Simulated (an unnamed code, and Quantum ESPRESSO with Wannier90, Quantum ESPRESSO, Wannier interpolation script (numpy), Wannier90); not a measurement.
## Do two codes agree on the Hall response of MnAs?

The same cell of MnAs goes through two programs. Which numbers are robust?

Calculated with the unnamed code, and Quantum ESPRESSO with Wannier90; PBE, plane waves, spinors with spin–orbit coupling; Wannier interpolation.

The database entry behind the starting cell differs from later determinations by our own check (0.1 to 0.3 % short, probably kX units), so it need not match the best structure at ambient conditions.

## (1) The starting structure

Symmetry: P6_3/mmc, No. 194, hexagonal system. The conventional cell has a = 3.710 Å, b = 3.710 Å, c = 5.691 Å, α = 90.00°, β = 90.00°, γ = 120.00°. Mn has 6 As at 2.57 Å and 2 Mn at 2.85 Å nearest. Nearest to As lie 6 Mn at 2.57 Å. Farther neighbours are not listed.

The cell is taken from the Crystallography Open Database. 

## (2) Self-consistent run, the unnamed code

Without spin–orbit coupling the anomalous Hall conductivity of a collinear magnet vanishes, so the run uses two-component states. It also sets the energy scale for the windows of the Wannier step. With the coupling on, the direction of the moments lowers the symmetry and decides which components may be finite. A path through the zone is solved too, as a test for the model.

Starting order: parallel moments, majority spin along (0.00, 0.00, 1.00).

Contents of input.yaml:

```yaml
crystal:
  lattice:
    - [3.71, 0.0, 0.0]
    - [-1.855, 3.212954248, 0.0]
    - [0.0, 0.0, 5.691]
  atoms:
    - { symbol: Mn, position: [0.0, 0.0, 0.0], spin: 3.5, spin_axis: [0.0, 0.0, 1.0] }
    - { symbol: Mn, position: [0.0, 0.0, 0.5], spin: 3.5, spin_axis: [0.0, 0.0, 1.0] }
    - { symbol: As, position: [0.3333333333, 0.6666666667, 0.25] }
    - { symbol: As, position: [0.6666666667, 0.3333333333, 0.75] }
kpoints:
  mp_grid: { grid: [5, 5, 3] }
  band_path:
    path:
      - [0.0, 0.0, 0.0]
      - [0.5, 0.0, 0.0]
      - [0.3333333333, 0.3333333333, 0.0]
      - [0.0, 0.0, 0.0]
      - [0.0, 0.0, 0.5]
      - [0.5, 0.0, 0.5]
    npoints: 15
scf:
  occupations: { method: fermi_dirac, width: 0.05 }
  n_extra_bands: 30
  max_iter: 120
  lower_state_search: "off"
hamiltonian:
  xc: pbe
  pseudopotentials: { kind: nc_fr }
magnetization:
  noncollinear: true
  spin_orbit: true
basis:
  ecutwfc: 910.0
output:
  write_bands: true
  eigenvalues: true
checkpoint:
  write: ck
```

The run is started by

```console
$ dft run input.yaml --threads 4 --pin off --max-ram 16384MiB --backend cpu --events-out ev --progress --plain --runs-dir out
```

Numbers of over 12 decimals in the logs are rounded to 6 here.

Log:

```text
Warning: basis.ecutwfc = 910 eV is below the records' recommended 1306.14654 eV, and the density's cutoff is lower with it unless basis.ecutrho_ratio is high enough to keep the records' density cutoff: compare with a run at a higher cutoff
scf.n_extra_bands = 30 over 60 filled bands (N_el = 60.0): the run solves 90 bands
Engine: dft, aarch64-unknown-linux-gnu
Pseudopotentials: kind: nc_fr
[...]
k-point 0: bands = [... 56 lower, 13.4981, 13.6216, 13.6810, 13.8606, 13.8822, 14.1523, 14.1711, 14.8861, ... 26 higher]
  k-point 1: bands = [... 56 lower, 12.3774, 13.0833, 13.7587, 13.7593, 13.9773, 14.3464, 14.3493, 14.7717, ... 26 higher]
  k-point 2: bands = [... 56 lower, 12.3807, 12.6605, 12.6970, 13.2465, 13.8614, 14.3103, 14.3653, 14.7459, ... 26 higher]
  k-point 9: bands = [... 56 lower, 11.4140, 11.5571, 11.9258, 12.9368, 13.5940, 14.1319, 14.3008, 14.5690, ... 26 higher]
[key lines of the parts left out:]
SCF converged after 12 iterations
Magnetization: |M| = 6.7500 μB,  M = (-0.0000, +0.0000, +6.7500) μB
Free energy (F): -11697.091278 eV
Fermi energy:    13.454420 eV
```

Elapsed: 61 s, on 4 threads of Arm Neoverse V2, shared host; peak memory 1.9 GiB; 4 min of CPU time.

This step gave:

- Fermi energy: 13.45 eV
- magnetization: 6.750 μB

The run ends ferromagnetic, in the typed pattern.

The cutoff lies under the one recommended for these potentials, to save time; total energies need not be converged at it.

## (3) Overlaps and projections

The dense sums are done on a tight-binding model made from this coarse mesh. The frozen window covers the Fermi energy, where the model has to be best; the outer window reaches high to give the trial orbitals states to project on.

Trial orbitals: Mn 4s, Mn 4p, Mn 3d, As 4s and As 4p (52 spinor functions). The windows are counted from the Fermi energy of the run before: outer to 37.7 eV above it, frozen to 2.0 eV.

input.yaml, the sections that differ from step 2:

```yaml
kpoints:
  mp_grid: { grid: [5, 5, 3] }
checkpoint:
  read: ck
  post_process_only: true
output:
  wannier:
    kmesh: [4, 4, 3]
    projections:
      - { species: Mn, l: s, shell: 4 }
      - { species: Mn, l: p, shell: 4 }
      - { species: Mn, l: d, shell: 3 }
      - { species: As, l: s, shell: 4 }
      - { species: As, l: p, shell: 4 }
    seedname: w
    disentanglement:
      window: [0.16, 51.14]
      frozen_window: [0.16, 15.45]
      conv_tol: 1.0e-07
      mix: 0.5
    minimise: true
    stability_check: false
    conv_tol: 1.0e-05
    max_iter: 1500
    write_tb: true
    ahc: { kmesh: [12, 12, 9], sigma_tolerance_s_per_cm: 50.0 }
# crystal, scf, hamiltonian, magnetization, basis: as in step 2
```

Log:

```text
[...]
Mn: the file doesn't list 4p, so it is added from the neutral free atom
[...]
Crystal: 4 atoms, lattice volume = 67.837 Å³
Basis set: ecut = 910 eV, 4185 PW (Γ)
Bands: 90, of which v1, the nominal top of the filled ones, is band 60 counted from 1 (59 counted from 0)
Symmetry: 12 space group operations + 12 with time reversal
[...]
k-points: 10 of 75
[...]
WARN: <dir> 1680 periodic images of 1660 elements of H(R) lie 4.88e-4 to 1.95e-3 Å beyond their element's nearest image, near the 9.77e-4 Å window within which an element is shared among its images; whether they share it moves the interpolated H(k) by 6.9e-2 eV (Frobenius norm, root mean square over the Brillouin zone); at the model's own mesh points H(k) does not change
[key lines of the parts left out:]
Magnetization: |M| = 6.7500 μB,  M = (-0.0000, -0.0000, +6.7500) μB
Free energy (F): -11697.091278 eV
Fermi energy:    13.454420 eV
```

Elapsed: 3 min, on 4 threads; peak memory 2 GiB.

Numbers from this step:

| Property | Result |
| --- | --- |
| gauge-invariant spread | 38.08 Å² |
| total spread | 47.89 Å² |
| line searches of the spread | 717 |
| subspace iterations | 182 |

The run warns that some states missed the solver's threshold; the test on the path below shows whether that reached the model.

## (4) Interpolation on dense meshes

Now the model is summed over the zone. Several meshes show the convergence; the finer ones use the symmetry of the state to skip equivalent points.

A script picks the subspace from the projections, lowers the spread by a short descent, and takes spin and orbital operators from the orthonormalised projections. Pairs of states closer than 0.02 eV are damped in the spin and orbital sums (the key broadening serves the optics alone). Meshes are rounded to multiples of the Wannier mesh, and the results are averaged over the point group, which imposes its zeros and equalities. The tops of the windows are set anew from the energies on the Wannier mesh. Vectors are given as (σ_yz, σ_zx, σ_xy). The axis is that of the majority spin, which the programs print as a positive magnetization (up less down electrons); the magnetic moment of electrons points against their spin, so papers that count along it give the other sign.

Contents of berry.in:

```
seed = w
model = projections
fermi_energy = 13.45442
temperature = 300
threads = 4
electrons = 24
moments = 0.000 0.000 3.159  -0.000 -0.000 3.159  -0.000 0.000 -0.027  -0.000 0.000 -0.027
meshes = 28 28 21  60 60 45  88 88 66
reduce_mesh = true
outer_window = 0.16 51.06
frozen_window = 0.16 15.45
subspace_iterations = 15
spread_steps = 150
start = atomic
broadening = 0.1
plane = -0.5 -0.0 -0.5  1 0 0  0 0 1
plane_points = 61
node_window = 0.2
node_mesh = 10
tight_binding_limit = true
bands_file = bands.tsv
path = 0 0 0  0.5 -0 0  0.33333333 0.33333333 0  0 0 0  0 0 0.5  0.5 -0 0.5
check_window = 1.5
```

The run is started by

```console
$ python berry.py berry.in
```

Log:

```text
Wannier interpolation of Berry-phase quantities

 bands 163, functions 52, k-points 48 (4 4 3), neighbours 8
 states in the outer window: 118 to 126; frozen: 30 to 33
 subspace: Omega_I = 38.2679 A^2 after 15 iterations; least singular value of the projections 1.47e-01; spread descent 150 steps; share on the trial orbitals 0.9817
 total spread 48.5984 A^2
   n      centre (A)                     spread (A^2)
   1    0.5809    0.3969    0.1760     1.0609
   2   -0.0554    0.7107   -0.3479     1.0672
   3    0.5877    0.2727    2.5439     1.0554
   4   -0.6522   -0.2676    3.1132     1.0558
   5    0.1227    0.0869   -0.5851     1.1142
   6   -0.0118   -0.0092   -0.1949     0.8058
[...]
sums are averaged over 24 operations of the point group (12 with time reversal)
 Fermi level of the model for 24 electrons at 300 K: 13.5093 eV (+55 meV from the typed one)

 bands on the path within 1.5 eV of the Fermi level: miss against the run's own, r.m.s. 18.9 meV, largest 118 meV (1540 levels)
 model ready after 42 s

 anomalous Hall conductivity at the Fermi level (S/cm)
   mesh            T = 0: yz          zx          xy    |  T: yz          zx          xy       seconds   points summed
   28   28   21          0.0         0.0      -509.2  |         0.0         0.0      -489.5      25.4     16464
   60   60   45          0.0         0.0      -143.7  |         0.0         0.0      -647.4      16.4     10368
   88   88   66          0.0         0.0      -197.1  |         0.0         0.0      -544.1      46.1     29952
 mesh 28 28 21: spin Hall z:xy x:yz y:zx       6.8     -29.3    -139.6; orbital     726.9    1065.9    1294.5; Nernst   0.000   0.000   2.376
 mesh 60 60 45: spin Hall z:xy x:yz y:zx      63.2      25.9    -137.3; orbital     731.6    1058.3    1281.3; Nernst   0.000   0.000   1.143
 mesh 88 88 66: spin Hall z:xy x:yz y:zx      24.2      60.3    -128.1; orbital     715.0    1050.2    1262.4; Nernst   0.000   0.000   1.626
 without the off-diagonal position elements, mesh 60 60 45, at T:         0.0         0.0      -645.8
 largest part removed by the averaging on the shifted mesh 28 28 21 (noise of model and mesh): ahc 16, shc 44, ohc 48

 at the Fermi level, T = 300 K: states below 24.000, density of states 2.405 /eV a cell
 anomalous Nernst conductivity yz zx xy (A/(m K)):     0.000     0.000     1.626
 plasma energies xx yy zz (eV):    4.848    4.848    5.310
 spin moment of the model (muB):    0.000    0.000    6.587
 orbital moment about the atoms (muB):   0.0000   0.0000   0.0342
 spin Hall conductivity ((hbar/e) S/cm); rows current, columns field
   x         0.0        0.0        0.0
             0.0        0.0       60.3
             0.0      128.1        0.0
   y         0.0        0.0      -60.3
             0.0        0.0        0.0
          -128.1        0.0        0.0
   z         0.0       24.2        0.0
           -24.2        0.0        0.0
             0.0        0.0        0.0
 orbital (atom-centred) Hall conductivity ((hbar/e) S/cm); rows current, columns field
   x         0.0        0.0        0.0
             0.0        0.0     1050.2
             0.0    -1262.4        0.0
   y         0.0        0.0    -1050.2
             0.0        0.0        0.0
          1262.4        0.0        0.0
   z         0.0      715.0        0.0
          -715.0        0.0        0.0
             0.0        0.0        0.0
[...]
curvature map on 61 x 61 points: largest |Omega| x y z (A^2)     3024.4     3814.0    56518.9

 touching points of neighbouring bands within 0.2 eV: 40 found (19 s; the search isn't exhaustive)
    k (fractional)              lower band  E-EF (eV)  Chern number
   0.0044   0.0007   0.2521       22       0.142 line or unresolved
   0.3866   0.0832   0.4671       24      -0.026 line or unresolved
   0.0016   0.0045  -0.2523       22       0.142 line or unresolved
   0.3347   0.4190   0.0045       24      -0.029 line or unresolved
   0.4186   0.3316  -0.0030       24      -0.023 line or unresolved
   0.0742   0.4535   0.4740       24      -0.002 line or unresolved
   0.4494  -0.3614  -0.4604       24      -0.027 line or unresolved
  -0.1060  -0.1003   0.2006       24       0.164 line or unresolved
  -0.3717   0.4539  -0.4707       24      -0.011 line or unresolved
  -0.4515  -0.4797  -0.4819       24       0.016 line or unresolved
  -0.3333  -0.2528  -0.0036       24      -0.013 line or unresolved
   0.3193   0.0616  -0.4919       24       0.033 line or unresolved
   0.3047  -0.3657  -0.4906       24       0.046 line or unresolved
   0.2060  -0.2459   0.4957       23       0.128 line or unresolved
   0.0441   0.2174  -0.4987       24       0.114 line or unresolved
  -0.0010   0.0024   0.0326       20      -0.010 line or unresolved
   0.3139   0.3601   0.0026       26       0.087 line or unresolved
  -0.1032   0.2076   0.2019       24       0.162 line or unresolved
  -0.3895  -0.3039   0.0087       25       0.058 line or unresolved
   0.2055  -0.1076   0.1958       24       0.162 line or unresolved
   0.3792   0.3816  -0.0720       24      -0.015       +1
   0.3054   0.3053   0.0077       25       0.059 line or unresolved
  -0.3115  -0.3905   0.0155       25       0.056 line or unresolved
   0.4127   0.2545  -0.0046       24      -0.009 line or unresolved
  -0.4682   0.3837  -0.4662       24      -0.028 line or unresolved
  -0.4248  -0.3835   0.0147       24      -0.182 line or unresolved
   0.4960   0.4915  -0.4676       24       0.128 line or unresolved
  -0.2405  -0.3765  -0.0688       24      -0.007       +1
   0.3405   0.2408  -0.0041       24      -0.039 line or unresolved
   0.0952   0.0956   0.3262       23       0.143 line or unresolved
  -0.0533  -0.2549  -0.4956       24       0.074 line or unresolved
  -0.3175  -0.0557  -0.4836       24       0.059       -1
  -0.3250  -0.4101   0.0003       24       0.007 line or unresolved
  -0.0882   0.4516  -0.4626       24      -0.034 line or unresolved
   0.4746  -0.0803  -0.4701       24      -0.018 line or unresolved
   0.1099  -0.2048   0.1946       24       0.165 line or unresolved
  -0.3377  -0.2455  -0.0037       24      -0.028 line or unresolved
   0.2134  -0.1044  -0.2184       24       0.161 line or unresolved
  -0.4766  -0.4535   0.4805       24       0.005       +1
  -0.0990   0.2142  -0.2200       24       0.165 line or unresolved

 done after 168 s
```

Wall time 2.8 min (4 threads); peak memory 0.8 GiB; 8.1 min of CPU time.

Counting electrons on the dense mesh moves the Fermi energy by +55 meV from the typed one; the mesh and smearing of the self-consistent run and the miss of the model all enter. All sums of the script use the moved value.

The model follows the run's bands within 1.5 eV of the Fermi energy to 19 meV r.m.s. and 118 meV at worst, inside the 50 and 400 meV that were set as limits.

On the meshes from coarse to fine the Hall conductivity along the spin axis at 300 K reads -489, -647 and -544 S/cm. The last step changes it by about 19 %, so the sum is not converged.

On the meshes from coarse to fine the spin Hall component z:xy at 300 K reads 7, 63 and 24 (hbar/e) S/cm. The value is small, and the last step changes it by about 39.

T = 300 K, mesh [88, 88, 66]. Anomalous Hall conductivity, xy against shift of the Fermi energy, zero at the neutral filling:

```csv
shift of the Fermi energy (eV),"anomalous Hall conductivity, xy (S/cm)"
-1.50,-166
-1.40,-200
-1.35,-208
-1.25,-247
-1.20,-293
-1.10,-419
-1.00,-672
-0.95,-696
-0.85,-670
-0.75,-424
-0.70,-308
-0.60,-229
-0.55,-220
-0.45,-127
-0.35,-158
-0.30,-229
-0.20,-295
-0.10,-426
-0.05,-469
0.00,-544
0.05,-697
0.10,-766
0.20,-624
0.30,-412
0.35,-352
0.45,-473
0.55,-268
0.60,32.9
0.70,-124
0.75,-343
0.85,-682
0.95,-1161
1.00,-1287
1.10,-1202
1.20,-12.9
1.25,9.9
1.35,-173
1.40,-71.9
1.50,-116
```

T = 300 K, mesh [88, 88, 66]. Table of spin Hall conductivity, z:xy by shift of the Fermi energy, zero at the neutral filling:

```csv
shift of the Fermi energy (eV),"spin Hall conductivity, z:xy ((hbar/e) S/cm)"
-1.50,148
-1.40,155
-1.35,159
-1.25,169
-1.20,175
-1.10,214
-1.00,306
-0.95,300
-0.85,230
-0.75,171
-0.70,144
-0.60,94.9
-0.55,84
-0.45,62.7
-0.35,71.3
-0.30,82
-0.20,78.6
-0.10,53.4
-0.05,42.9
0.00,24.2
0.05,2.1
0.10,-3.6
0.20,13.7
0.30,80.5
0.35,46.9
0.45,-129
0.55,-225
0.60,-298
0.70,-325
0.75,-277
0.85,-76.3
0.95,-100
1.00,-242
1.10,-232
1.20,254
1.25,337
1.35,287
1.40,249
1.50,276
```

## (5) Self-consistent run, Quantum ESPRESSO

The second program starts from the same cell and the same pattern of moments (typed as fractions of the valence charge, somewhat larger).

Starting order: parallel moments, majority spin along (0.00, 0.00, 1.00).

Contents of scf.in:

```
&control
  calculation = 'scf', prefix = 'w', outdir = './tmp', pseudo_dir = './pseudo'
/
&system
  ibrav = 0, nat = 4, ntyp = 2
  ecutwfc = 82
  occupations = 'smearing', smearing = 'fd', degauss = 0.003675
  nbnd = 91
  noncolin = .true., lspinorb = .true.
  starting_magnetization(1) = 0.350, angle1(1) = 0.0000, angle2(1) = 0.0000
/
&electrons
  conv_thr = 1e-09, mixing_beta = 0.4, mixing_mode = 'plain', electron_maxstep = 100
/
CELL_PARAMETERS angstrom
 3.71000000 0.00000000 0.00000000
 -1.85500000 3.21295425 0.00000000
 0.00000000 0.00000000 5.69100000
ATOMIC_SPECIES
 Mn 1.0 Mn.upf
 As 1.0 As.upf
ATOMIC_POSITIONS crystal
 Mn 0.00000000 0.00000000 0.00000000
 Mn 0.00000000 0.00000000 0.50000000
 As 0.33333333 0.66666667 0.25000000
 As 0.66666667 0.33333333 0.75000000
K_POINTS automatic
 7 7 4 0 0 0
```

The run is started by

```console
$ OMP_NUM_THREADS=1 mpirun -n 4 pw.x -nk 4 -in scf.in > scf.out
```

Log:

```text
[excerpt: banner, timings and solver notes left out]
Program PWSCF v.7.5 starts
     bravais-lattice index     =            0
     lattice parameter (alat)  =       7.0109  a.u.
     unit-cell volume          =     457.7872 (a.u.)^3
     number of atoms/cell      =            4
     number of atomic types    =            2
     number of electrons       =        60.00
     number of Kohn-Sham states=           91
[...]
Called by *egterg:
     Called by h_psi:
     General routines
     Parallel routines
=------------------------------------------------------------------------------=
   JOB DONE.
=------------------------------------------------------------------------------=
=------------------------------------------------------------------------------=
   JOB DONE.
=------------------------------------------------------------------------------=
[key lines of the parts left out:]
total magnetization       =     0.00    -0.00     6.43 Bohr mag/cell
!    total energy              =    -859.85223667 Ry
the Fermi energy is    13.5370 ev
convergence has been achieved in  11 iterations
```

Numbers from this step:

* Fermi energy: 13.54 eV
* magnetization: 0, 0, 6.43 μB
* absolute magnetization: 7.23 μB

The run ends ferromagnetic, in the typed pattern.

## (6) States on the Wannier mesh

This interface needs every point of a uniform mesh, without symmetry, and many empty states for the outer window.

Contents of nscf.in:

```
&control
  calculation = 'nscf', prefix = 'w', outdir = './tmp', pseudo_dir = './pseudo', verbosity = 'low'
/
&system
  ibrav = 0, nat = 4, ntyp = 2
  ecutwfc = 82
  occupations = 'smearing', smearing = 'fd', degauss = 0.003675
  nbnd = 142
  noncolin = .true., lspinorb = .true.
  starting_magnetization(1) = 0.350, angle1(1) = 0.0000, angle2(1) = 0.0000
  nosym = .true., noinv = .true.
/
&electrons
  conv_thr = 1e-09, mixing_beta = 0.4, mixing_mode = 'plain', electron_maxstep = 100, diago_full_acc = .true.
/
CELL_PARAMETERS angstrom
 3.71000000 0.00000000 0.00000000
 -1.85500000 3.21295425 0.00000000
 0.00000000 0.00000000 5.69100000
ATOMIC_SPECIES
 Mn 1.0 Mn.upf
 As 1.0 As.upf
ATOMIC_POSITIONS crystal
 Mn 0.00000000 0.00000000 0.00000000
 Mn 0.00000000 0.00000000 0.50000000
 As 0.33333333 0.66666667 0.25000000
 As 0.66666667 0.33333333 0.75000000
K_POINTS crystal
48
 0.0000000000 0.0000000000 0.0000000000 0.02083333
 0.0000000000 0.0000000000 0.3333333333 0.02083333
 0.0000000000 0.0000000000 0.6666666667 0.02083333
 ... (the rest of the uniform mesh)
```

The run is started by

```console
$ OMP_NUM_THREADS=1 mpirun -n 4 pw.x -nk 4 -in nscf.in > nscf.out
```

Log:

```text
[excerpt: banner, timings and solver notes left out]
[banner, memory and clock lines left out]
     bravais-lattice index     =            0
     lattice parameter (alat)  =       7.0109  a.u.
     unit-cell volume          =     457.7872 (a.u.)^3
     number of atoms/cell      =            4
     number of atomic types    =            2
     number of electrons       =        60.00
     number of Kohn-Sham states=          142
     kinetic-energy cutoff     =      82.0000  Ry
     charge density cutoff     =     328.0000  Ry
[...]
33.3548  33.7604  34.7283  34.9980  35.0048  35.0162  35.1767  35.3126
    35.7653  36.3467  37.0636  37.2394  37.3698  37.5198  37.9925  38.0957
    38.4202  38.7713  38.9250  39.2078  39.7397  40.0578  40.1777  40.3517
    40.6591  40.8615  41.9192  42.0441  42.1274  42.1583  42.3646  42.7808
    43.3771  43.5094  43.5964  43.7331  43.7845  44.1944
     the Fermi energy is    13.5762 ev
     (compare with:    13.5370 eV, computed in scf)
     XML data file, pseudopotentials, collected wavefunctions
```

(Continued in part 2 of 2.)

[Logs and program files are shortened in this print: banners, set-up blocks, solver, clock and traceback lines can be left out without a mark of their own.]

[Logs are printed without paths, hosts, clocks, repeated set-up lines and the standing remarks that a program may print on its own settings, such as how far it seeks lower states.]

[Hosts, paths, dates, database ids (printed as entryN), source tags and the programs' standing remarks are cut or masked in the printed files.]

[Where a cell is said to come from a database of computed structures, the database is the Materials Project.]

[Lattice constants of own cells that a recipe calls measured were typed without a cited source.]
